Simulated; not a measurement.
## BaAl9Fe2: which magnetic order is lowest

Wanted: the moments of BaAl9Fe2 and the energy of each order that was tried.

Main program and level: unnamed code; PBE; plane-wave spin-polarised DFT, collinear, default PAW files, self-consistent single point.

### Step 1. Starting point

Symmetry: P6/mmm, No. 191, hexagonal system. Conventional cell: a = 7.941 Å, b = 7.941 Å, c = 3.950 Å, α = 90.00°, β = 90.00°, γ = 120.00°. Nearest to Ba lie 18 Al at 3.59 to 3.97 Å and 2 Ba at 3.95 Å. Nearest to Al lie 2 Fe at 2.29 Å and 14 Al at 2.83 to 3.97 Å and 2 Ba at 3.97 Å. Nearest to Al lie 2 Fe at 2.53 Å and 8 Al at 2.74 to 3.00 Å and 2 Ba at 3.59 Å. Fe has 9 Al at 2.29 to 2.53 Å nearest. Farther neighbours are not listed.

As a file:

```cif
data_structure
_symmetry_space_group_name_H-M 'P6/mmm'
_symmetry_Int_Tables_number 191
_cell_length_a 7.9413
_cell_length_b 7.9413
_cell_length_c 3.9505
_cell_angle_alpha 90.000
_cell_angle_beta 90.000
_cell_angle_gamma 120.000
_cell_volume 215.75
loop_
_atom_site_label
_atom_site_type_symbol
_atom_site_symmetry_multiplicity
_atom_site_Wyckoff_symbol
_atom_site_fract_x
_atom_site_fract_y
_atom_site_fract_z
_atom_site_occupancy
Ba1 Ba 1 a 0.00000 0.00000 0.00000 1
Al1 Al 3 f 0.50000 0.00000 0.00000 1
Al2 Al 6 m 0.21835 0.43669 0.50000 1
Fe1 Fe 2 c 0.66667 0.33333 0.00000 1
```

### Step 2. Order 1, typed as ferro ++

The first start has every moment pointing the same way.

input.yaml reads:

```yaml
crystal:
  lattice:
    - [7.941259587, 0.0, 0.0]
    - [-3.9706297935, 6.8773325404, 0.0]
    - [0.0, 0.0, 3.95048738]
  atoms:
    - { symbol: Ba, position: [0.0, 0.0, 0.0] }
    - { symbol: Al, position: [0.5, 0.0, 0.0] }
    - { symbol: Al, position: [0.5, 0.5, 0.0] }
    - { symbol: Al, position: [0.0, 0.5, 0.0] }
    - { symbol: Al, position: [0.21834527, 0.43669054, 0.5] }
    - { symbol: Al, position: [0.78165473, 0.21834527, 0.5] }
    - { symbol: Al, position: [0.43669054, 0.21834527, 0.5] }
    - { symbol: Al, position: [0.56330946, 0.78165473, 0.5] }
    - { symbol: Al, position: [0.21834527, 0.78165473, 0.5] }
    - { symbol: Al, position: [0.78165473, 0.56330946, 0.5] }
    - { symbol: Fe, position: [0.66666667, 0.33333333, 0.0], spin: 2.8 }
    - { symbol: Fe, position: [0.33333333, 0.66666667, 0.0], spin: 2.8 }
magnetization:
  spin_polarized: true
kpoints:
  mp_grid: { grid: [8, 8, 12] }
hamiltonian:
  xc: pbe
scf:
  occupations: { method: fermi_dirac, width: 0.1 }
  lower_state_search: "off"
checkpoint:
  write: ground.run
  compress: false
  write_wavefunctions: false
  write_every: 100000
```

The run is started by

```sh
> dft run input.yaml --threads 4 --pin off --max-ram 15360MiB --backend cpu --events-out ev --progress --plain --runs-dir out
```

Numbers of over 12 decimals in the logs are rounded to 6 here.

Log:

```text
Engine: dft, aarch64-unknown-linux-gnu
Pseudopotentials: kind: paw
Pseudopotential: Ba, paw, valence charge 10, recommended cutoff 420 eV (normal), Ba.paw
Pseudopotential: Al, paw, valence charge 3, recommended cutoff 420 eV (normal), Al.paw
Pseudopotential: Fe, paw, valence charge 16, recommended cutoff 420 eV (normal), Fe.paw
Functional definition: PBE
  parameter kappa = 0.804
  parameter beta = 0.066725
  exchange = pbe_x(kappa = kappa, mu = beta*pi^2/3)
  correlation = pbe_c(beta = beta)
Crystal: 12 atoms, lattice volume = 215.755 Å³
Basis set: ecut = 420 eV, 4219 PW (Γ)
Bands: 50, of which v1, the nominal top of the filled ones, is band 35 counted from 1 (34 counted from 0)
Symmetry: 24 space group operations
Space group: P6/mmm (ITA 191), of the structure as read, at distance tolerance 6.0e-5 Å
Magnetic group: BNS 191.233 (UNI 1463), of the structure as read, at distance tolerance 6.0e-5 Å
k-points: 70 of 768
Non-local potential: Ba, projectors of the file, l = 0: 3, l = 1: 2, l = 2: 2, l = 3: 2
Non-local potential: Al, projectors of the file, l = 0: 2, l = 1: 2, l = 2: 1
Non-local potential: Fe, projectors of the file, l = 0: 3, l = 1: 2, l = 2: 3, l = 3: 1
PAW form: soft (Blöchl's): semilocal exchange-correlation on the pseudo side does not see the compensation charge
PAW one-centre angular grid: Ba, 194 points (default); XC on 64 Gauss nodes
PAW one-centre angular grid: Al, 110 points (default); XC on 64 Gauss nodes
PAW one-centre angular grid: Fe, 590 points (default); XC on 64 Gauss nodes
Initial density: superposition of atomic densities (chi_scale 0.1, normalization cell, long waves kept (reshape's long-wave potential 0.03 eV rms))
Starting moments: Σ|m| = 5.6 μB on 2 of 12 sites
Initial wavefunctions: pseudopotential atomic-orbital guess
Functional: x = pbe(κ = 0.804, μ = 0.219515), c = pbe(β = 0.066725)
SCF iter   1: F=—  HF=-19753.345979 eV  |F-HF|=—  |Δ(HF+E_count)|=         —  Δρ=7.60e-2 (↑4.71e-2 ↓7.60e-2)  dr2=1.45e1  dr2_m=6.69e0  M=1.646 μB ∫|m|=2.915 μB  β_m=0.30  ethr=3.10e-3  ⟨swp⟩=11.2  Hψ=37916  notcnv=0  defer=3
preconditioner: auto → Kerker (q_TF=auto, 2.256 Å⁻¹)  [metal: Δε(μ)=0.004 eV  Ē_g=7.520 eV  σ=0.100 eV  W_gap=0.01  n_scr=44 (ndim 8)  ℏωp=18.1 eV  f_vac=0.000  D(μ)=5.82/eV (n_scr^D=32)]
spin=Collinear: Kerker preconditioning applied to the charge; magnetization (m = ρ↑ − ρ↓) channel mixes plain (no charge-response kernel on spin).
SCF iter   2: F=—  HF=-19752.941198 eV  |F-HF|=—  |Δ(HF+E_count)|=   4.05e-1  Δρ=6.91e-2 (↑6.91e-2 ↓1.77e-2)  dr2=7.54e0  dr2_m=2.48e0  M=2.067 μB ∫|m|=3.424 μB  β_m=0.30  ethr=3.10e-3  ⟨swp⟩=3.1  Hψ=13255  notcnv=0  defer=394
SCF iter   3: F=—  HF=-19752.668023 eV  |F-HF|=—  |Δ(HF+E_count)|=   2.73e-1  Δρ=5.58e-2 (↑2.37e-2 ↓5.58e-2)  dr2=8.75e0  dr2_m=2.77e0  M=1.408 μB ∫|m|=2.526 μB  β_m=0.30  ethr=3.10e-3  ⟨swp⟩=2.9  Hψ=13578  notcnv=0  defer=345
SCF iter   4: F=—  HF=-19751.689240 eV  |F-HF|=—  |Δ(HF+E_count)|=   9.79e-1  Δρ=2.73e-2 (↑2.73e-2 ↓1.05e-2)  dr2=1.28e0  dr2_m=6.71e-1  M=1.834 μB ∫|m|=2.993 μB  β_m=0.30  ethr=3.10e-3  ⟨swp⟩=3.0  Hψ=13741  notcnv=0  defer=345
SCF iter   5: F=—  HF=-19751.685170 eV  |F-HF|=—  |Δ(HF+E_count)|=   4.07e-3  Δρ=1.90e-2 (↑1.77e-2 ↓1.90e-2)  dr2=3.40e-2  dr2_m=6.59e-1  M=1.607 μB ∫|m|=2.662 μB  β_m=0.30  ethr=1.86e-3  ⟨swp⟩=2.0  Hψ=8487  notcnv=0  defer=335
SCF iter   6: F=—  HF=-19751.742374 eV  |F-HF|=—  |Δ(HF+E_count)|=   5.72e-2  Δρ=1.80e-2 (↑1.80e-2 ↓1.24e-2)  dr2=1.05e-1  dr2_m=4.54e-1  M=1.545 μB ∫|m|=2.530 μB  β_m=0.30  ethr=4.93e-5  ⟨swp⟩=2.3  Hψ=12393  notcnv=0  defer=316
SCF iter   7: F=—  HF=-19751.779618 eV  |F-HF|=—  |Δ(HF+E_count)|=   3.72e-2  Δρ=1.59e-2 (↑1.27e-2 ↓1.59e-2)  dr2=3.17e-2  dr2_m=4.06e-1  M=1.394 μB ∫|m|=2.301 μB  β_m=0.30  ethr=4.93e-5  ⟨swp⟩=1.5  Hψ=8572  notcnv=0  defer=311
SCF iter   8: F=—  HF=-19751.812765 eV  |F-HF|=—  |Δ(HF+E_count)|=   3.31e-2  Δρ=1.29e-2 (↑1.18e-2 ↓1.29e-2)  dr2=5.54e-3  dr2_m=3.01e-1  M=1.319 μB ∫|m|=2.161 μB  β_m=0.30  ethr=4.59e-5  ⟨swp⟩=1.6  Hψ=7734  notcnv=0  defer=293
SCF iter   9: F=—  HF=-19751.838301 eV  |F-HF|=—  |Δ(HF+E_count)|=   2.55e-2  Δρ=1.09e-2 (↑1.09e-2 ↓1.06e-2)  dr2=3.62e-4  dr2_m=2.27e-1  M=1.250 μB ∫|m|=2.032 μB  β_m=0.30  ethr=8.03e-6  ⟨swp⟩=2.0  Hψ=8796  notcnv=0  defer=293
SCF iter  10: F=—  HF=-19751.858142 eV  |F-HF|=—  |Δ(HF+E_count)|=   1.98e-2  Δρ=9.83e-3 (↑9.44e-3 ↓9.83e-3)  dr2=6.14e-4  dr2_m=1.83e-1  M=1.173 μB ∫|m|=1.898 μB  β_m=0.30  ethr=5.24e-7  ⟨swp⟩=2.3  Hψ=12020  notcnv=0  defer=292
[...]
spin-set hold released at iteration 12 (site moments contracting): the magnetisation degrees of freedom join the quasi-Newton model from the next iteration; the mixer history was flushed
[...]
SCF iter  15: F=—  HF=-19751.954155 eV  |F-HF|=—  |Δ(HF+E_count)|=   1.83e-2  Δρ=1.78e-3 (↑1.78e-3 ↓1.34e-3)  dr2=3.80e-4  dr2_m=4.75e-3  M=0.359 μB ∫|m|=0.550 μB  β_m=0.58  ethr=7.85e-9  ⟨swp⟩=4.7  Hψ=21640  notcnv=0  defer=316
SCF iter  16: F=—  HF=-19751.959189 eV  |F-HF|=—  |Δ(HF+E_count)|=   5.03e-3  Δρ=5.21e-4 (↑5.21e-4 ↓5.04e-4)  dr2=1.84e-5  dr2_m=5.16e-4  M=0.159 μB ∫|m|=0.238 μB  β_m=0.79  ethr=7.85e-9  ⟨swp⟩=4.2  Hψ=19474  notcnv=0  defer=328
SCF iter  17: F=—  HF=-19751.960549 eV  |F-HF|=—  |Δ(HF+E_count)|=   1.36e-3  Δρ=3.95e-4 (↑3.95e-4 ↓2.35e-4)  dr2=8.82e-4  dr2_m=2.94e-5  M=0.044 μB ∫|m|=0.063 μB  β_m=0.76  ethr=7.85e-9  ⟨swp⟩=3.6  Hψ=16193  notcnv=0  defer=325
SCF iter  18: F=—  HF=-19751.960613 eV  |F-HF|=—  |Δ(HF+E_count)|=   6.36e-5  Δρ=8.12e-5 (↑8.12e-5 ↓3.26e-5)  dr2=1.77e-5  dr2_m=2.83e-6  M=0.001 μB ∫|m|=0.005 μB  β_m=0.88  ethr=7.85e-9  ⟨swp⟩=3.1  Hψ=14731  notcnv=0  defer=323
SCF iter  19: F=—  HF=-19751.960618 eV  |F-HF|=—  |Δ(HF+E_count)|=   4.85e-6  Δρ=5.38e-5 (↑3.40e-5 ↓5.38e-5)  dr2=1.70e-5  dr2_m=3.99e-7  M=0.004 μB ∫|m|=0.006 μB  β_m=0.94  ethr=7.85e-9  ⟨swp⟩=2.0  Hψ=9923  notcnv=0  defer=323
SCF iter  20: F=—  HF=-19751.960618 eV  |F-HF|=—  |Δ(HF+E_count)|=   1.99e-8  Δρ=1.73e-5 (↑1.73e-5 ↓5.50e-6)  dr2=5.09e-7  dr2_m=2.21e-7  M=0.003 μB ∫|m|=0.004 μB  β_m=0.92  ethr=7.85e-9  ⟨swp⟩=2.1  Hψ=8892  notcnv=0  defer=323
SCF iter  21: F=—  HF=-19751.960618 eV  |F-HF|=—  |Δ(HF+E_count)|=   2.79e-7  Δρ=9.02e-6 (↑9.02e-6 ↓4.31e-6)  dr2=4.73e-7  dr2_m=1.38e-8  M=0.001 μB ∫|m|=0.001 μB  β_m=0.96  ethr=7.37e-10  ⟨swp⟩=2.0  Hψ=9902  notcnv=0  defer=323
iter 22 did not close the SCF: its close was put off for a magnetic moment that had not settled (scf_convergence_deferred on its scf_iter line)
SCF iter  22: F=-19751.960618 eV  HF=-19751.960618 eV  |F-HF|=1.74e-9  |Δ(HF+E_count)|=   6.94e-9  Δρ=6.62e-7 (↑2.36e-7 ↓6.62e-7)  dr2=1.65e-9  dr2_m=1.66e-10  M=-0.000 μB ∫|m|=0.000 μB  β_m=0.92  ethr=1.45e-10  ⟨swp⟩=2.0  Hψ=15343  notcnv=0
SCF iter  23: F=-19751.960618 eV  HF=-19751.960618 eV  |F-HF|=2.18e-11  |Δ(HF+E_count)|=  2.80e-10  Δρ=1.07e-7 (↑1.07e-7 ↓6.28e-8)  dr2=4.59e-11  dr2_m=1.13e-11  M=0.000 μB ∫|m|=0.000 μB  ethr=2.39e-12  ⟨swp⟩=1.9  Hψ=18094  notcnv=0
WARN: the starting moments were not kept: the SCF closed with an absolute magnetisation of 1.7e-5 μB, where they sum to 5.6 μB in size (2 sites). That is at most 0.1 of that sum. Measured as dr2_m measures the in/out step, that magnetisation stands 9.5e-11 eV from none, at or under the dr2_threshold of 1.0e-7 eV: it is no larger than a step whose dr2_m would equal this threshold. The system may hold no moment; this S [...]
SCF 1 converged in 23 iterations: F = -19751.960618 eV  dr2 = 4.59e-11
  greatest PAW one-centre occupation: 1.000 electrons in one spin orbital (limit 2), on the Fe atom at site 11 (counted from 0), in its partial waves of l = 0
SCF converged after 23 iterations
Magnetization: 0.0000 μB (34.5000 up, 34.5000 down)
Absolute magnetization: 0.0000 μB (∫|ρ↑−ρ↓|, with the PAW one-centre terms)
Spin contamination: 0.0000 ħ² per cell (⟨S²⟩ above its minimum at these occupations)
Per-site moments (μB) at R_I (Å): [(-2.37084139905463e-7, 1.482775), (-2.665326265752986e-7, 0.945633), (-2.6653262672999066e-7, 0.945633), (-2.6653262674698945e-7, 0.945633), (2.2174675842412025e-7, 1.043806), (2.2174675833718238e-7, 1.043806), (2.217467583521075e-7, 1.043806), (2.2174675833420765e-7, 1.043806), (2.2174675836102921e-7, 1.043806), (2.2174675826046658e-7, 1.043806), (5.244976893067211e-6, 0.945633), (5.2449768930938475e-6, 0.945633)]
Free energy (F): -19751.960618 eV
Harris-Foulkes:  -19751.960618 eV  (|F-HF|=2.18e-11)
Internal energy: -19751.733303 eV  (E = F + TS)
E sigma→0 (E₀):  -19751.846961 eV
Entropy (-TS):   -0.227315 eV (-18.943 meV/atom)
Fermi energy:    8.683449 eV
--- Per-component energies (eV) ---
  E_band       = -645.664634
  E_kinetic    = 1096.622691
  E_local      = -8240.523063  (includes V_loc(G=0)·N_el)
  E_nonlocal   = 578.502747
  E_hartree    = 3646.296445
  E_xc         = -767.002975
  E_vxc        = -707.275996  (∫ρ·V_xc dr)
  E_paw        = -12163.865598  (= ΣΔE_a)
  E_vpaw       = -665.586138  (= ΣTr[D̂ρ^β])
  E_aug_tail   = 0.001627  (compensation charges beyond the density's cutoff)
  E_ewald      = -3901.765178
  E_smearing   = -0.227315  (= −TS)
  E_closure    = -0.000000  (closes the sum)
  Σ components = -19751.960618   (vs F -19751.960618, Δ=0.00e0)
```

Wall time 62 s (4 threads of Arm Neoverse V1, shared host); peak memory 1.3 GiB.

In the SCF lines HF is the Harris–Foulkes energy and dr2 the Hartree energy of the density residual, in eV; the loop may stop once dr2 is under the threshold and the program's other checks hold. Hψ counts applications of the Hamiltonian.

The site moment vanishes on all atoms.

The run ends non-magnetic by the rule used here (no moment over 0.15 μB; the largest is 0.000).

### Step 3. Run 2 (antiferro +−)

Now an order with opposed moments, at the same cutoff and smearing.

input.yaml, as its differences from that of step 2:

```diff
@@ -17,3 +17,3 @@
     - { symbol: Fe, position: [0.66666667, 0.33333333, 0.0], spin: 2.8 }
-    - { symbol: Fe, position: [0.33333333, 0.66666667, 0.0], spin: 2.8 }
+    - { symbol: Fe, position: [0.33333333, 0.66666667, 0.0], spin: -2.8 }
 magnetization:
```

Log:

```text
[...]
Crystal: 12 atoms, lattice volume = 215.755 Å³
Basis set: ecut = 420 eV, 4219 PW (Γ)
Bands: 50, of which v1, the nominal top of the filled ones, is band 35 counted from 1 (34 counted from 0)
Symmetry: 12 space group operations
[...]
k-points: 70 of 768 (time reversal used)
[...]
Starting moments: Σ|m| = 5.6 μB on 2 of 12 sites
Starting magnetic order: antiferromagnet; an inversion exchanges its spin sublattices: spin-degenerate at every k-point
[...]
SCF iter   1: F=—  HF=-19753.361565 eV  |F-HF|=—  |Δ(HF+E_count)|=         —  Δρ=6.32e-2 (↑6.32e-2 ↓6.32e-2)  dr2=1.54e1  dr2_m=6.61e0  M=-0.000 μB ∫|m|=2.874 μB  β_m=0.30  ethr=3.10e-3  ⟨swp⟩=9.9  Hψ=37074  notcnv=0  defer=77
[...]
SCF iter  29: F=-19751.960618 eV  HF=-19751.960618 eV  |F-HF|=3.35e-10  |Δ(HF+E_count)|=  2.18e-11  Δρ=1.96e-7 (↑1.73e-7 ↓1.96e-7)  dr2=3.39e-10  dr2_m=8.52e-12  M=0.000 μB ∫|m|=0.000 μB  ethr=1.00e-12  ⟨swp⟩=1.0  Hψ=14645  notcnv=0
[...]
SCF 1 converged in 29 iterations: F = -19751.960618 eV  dr2 = 3.39e-10
[...]
SCF converged after 29 iterations
Magnetization: 0.0000 μB (34.5000 up, 34.5000 down)
Absolute magnetization: 0.0000 μB (∫|ρ↑−ρ↓|, with the PAW one-centre terms)
[...]
Per-site moments (μB) at R_I (Å): [(-1.1645414535717213e-7, 1.482775), (-1.771917443171899e-7, 0.945633), (-1.7719174439734373e-7, 0.945633), (-1.7719174428336837e-7, 0.945633), (-2.3888268949521675e-8, 1.043806), (-1.3382673598685378e-8, 1.043806), (-1.3382673749160917e-8, 1.043806), (-2.388826883806101e-8, 1.043806), (-2.3888268864791805e-8, 1.043806), (-1.3382673705339702e-8, 1.043806), (6.222744681787738e-6, 0.945633), (6.086938949604419e-6, 0.945633)]
Free energy (F): -19751.960618 eV
[...]
Internal energy: -19751.733303 eV  (E = F + TS)
E sigma→0 (E₀):  -19751.846961 eV
Entropy (-TS):   -0.227315 eV (-18.943 meV/atom)
Fermi energy:    8.683448 eV
[...]
```

The job ended after 1.8 min (4 threads; peak memory 1.3 GiB).

The site moment vanishes on all atoms.

The run ends non-magnetic by the rule used here (no moment over 0.15 μB; the largest is 0.000).

### Step 4. Summary of results

```json
{
  "lowest state found": "non-magnetic",
  "starts that kept a moment": "0 of 2"
}
```

**Reading.** None of the 2 starts keeps a moment, so these runs find no magnetism at this level; orders in larger cells may still exist. The runs' energies spread over under 0.001 meV an atom.

To bear in mind: Only free energies at a smearing of 0.1 eV are compared; with states at the Fermi level the differences shift at zero width. Only 1 distinct collinear end states were compared; further patterns, canted and longer-period orders are not in the ranking. The cell is a computed entry of a database, at its computed volume; whether it is the phase that this substance takes at low temperature was not checked, so the results belong to this structure alone. The program's own search for lower states was off in the run that this rests on.

[Logs and program files are shortened in this print: banners, set-up blocks, solver, clock and traceback lines can be left out without a mark of their own.]

[Logs are printed without paths, hosts, clocks, repeated set-up lines and the standing remarks that a program may print on its own settings, such as how far it seeks lower states.]

[Hosts, paths, dates, database ids (printed as entryN), source tags and the programs' standing remarks are cut or masked in the printed files.]

[Where a cell is said to come from a database of computed structures, the database is the Materials Project.]
